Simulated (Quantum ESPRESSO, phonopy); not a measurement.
# LiCl: free energy at 0 K against volume, fitted and tested on a withheld row

The database entry behind the starting cell differs from later determinations by our own check (0.1 to 0.3 % short, probably kX units), so it need not match the best structure at ambient conditions.

System: LiCl, 1 Li and 1 Cl in the cell, space group Fm-3m. From the study “LiCl (Fm-3m): a volume series of phonon spectra”.

Method: DFT LDA, scalar-relativistic, plane waves, GBRV ultrasoft pseudopotentials (Quantum ESPRESSO 7.5). Settings shared by all rows: cutoff 45 Ry. The supercell is 8.7 Å across at its narrowest and was not tested against a larger one: only its own wavevectors are exact, and acoustic branches between them, with the entropy at low temperature, can be off.

The table, with one value held back:

| volume (Å³/atom) | free energy at 0 K (meV/atom) |
| --- | --- |
| 14.829 | 4.71 |
| 15.058 | 2.16 |
| 15.287 | 0.57 |
| 15.517 | ? |
| 15.746 | -0.02 |
| 16.052 | 1.34 |

What free energy at 0 K should the row at volume = 15.517 Å³/atom hold? Fit a suitable law to the other rows.

**Law.** Energy against volume follows the Birch–Murnaghan form, which is a polynomial in the Eulerian strain: second order (which fixes B′ at 4), a parabola in t = (V/15.517)^(−2/3) − 1. In symbols, E = c0 + c1 t + c2 t², with free energy at 0 K in meV/atom.

**Fit.** Least squares on 5 rows gives c0 = -0.13972, c1 = 28.2992 and c2 = 4226.05.

| volume (Å³/atom) | t | computed | fit | computed − fit |
| --- | --- | --- | --- | --- |
| 14.829 | 0.030696 | 4.71 | 4.711 | -0.001 |
| 15.058 | 0.02022 | 2.16 | 2.160 | 0.000 |
| 15.287 | 0.010005 | 0.57 | 0.566 | 0.004 |
| 15.746 | -0.0097192 | -0.02 | -0.016 | -0.004 |
| 16.052 | -0.022345 | 1.34 | 1.338 | 0.002 |

The slope vanishes at t = -0.003348, so the minimum lies at V = 15.517 × (1 + t)^(−3/2) = 15.6 Å³/atom. There B = V d²E/dV² = (4/9)(1 + t)² (d²E/dt²) / V = 38.3 GPa.

**Prediction.** At volume = 15.517 Å³/atom, t = 0, so the law predicts -0.140 meV/atom. The computed value is -0.12 meV/atom, 0.020 above the prediction. The row lies between fitted rows, so this is an interpolation. The miss is 7.2 times the rms residual of the fit, 0.003.

So the prediction fails: the law follows the fitted rows but not this one.

Measured cost of this study's runs, whether or not they are used above (LDA, LiCl, cutoff 45 Ry), on shared hosts:

| program | run | atoms | k-mesh | supercell | hardware | runs | wall time |
| --- | --- | --- | --- | --- | --- | --- | --- |
| Quantum ESPRESSO's pw.x | SCF | 2 | 6×6×6 | – | 8 MPI ranks of Intel Xeon at 2.70GHz | 1 | 2.7 s |
| Quantum ESPRESSO's pw.x | cell relaxation | 2 | 8×8×8 | – | 8 MPI ranks of Intel Xeon at 2.70GHz | 1 | 8.6 s |
| Quantum ESPRESSO's pw.x | SCF | 2 | 8×8×8 | – | 8 MPI ranks of Intel Xeon at 2.70GHz | 6 | 2.9 to 4.1 s each |
| Quantum ESPRESSO's ph.x | phonons by linear response | 2 | 8×8×8 | – | 8 MPI ranks of Intel Xeon at 2.70GHz | 6 | 23 to 39 s each |
| Quantum ESPRESSO's pw.x | SCF | 54 in the unit cell | 2×2×2 | 3×3×3 | 4 MPI ranks of Intel Xeon at 2.70GHz | 7 | 13 to 15 min each |

Each time is that of one step. Some steps read the files of earlier runs, which need not all be listed here.

[Hosts, paths, dates, database ids (printed as entryN), source tags and the programs' standing remarks are cut or masked in the printed files.]

[A step with changed settings may run another functional than the one named; its input shows which.]
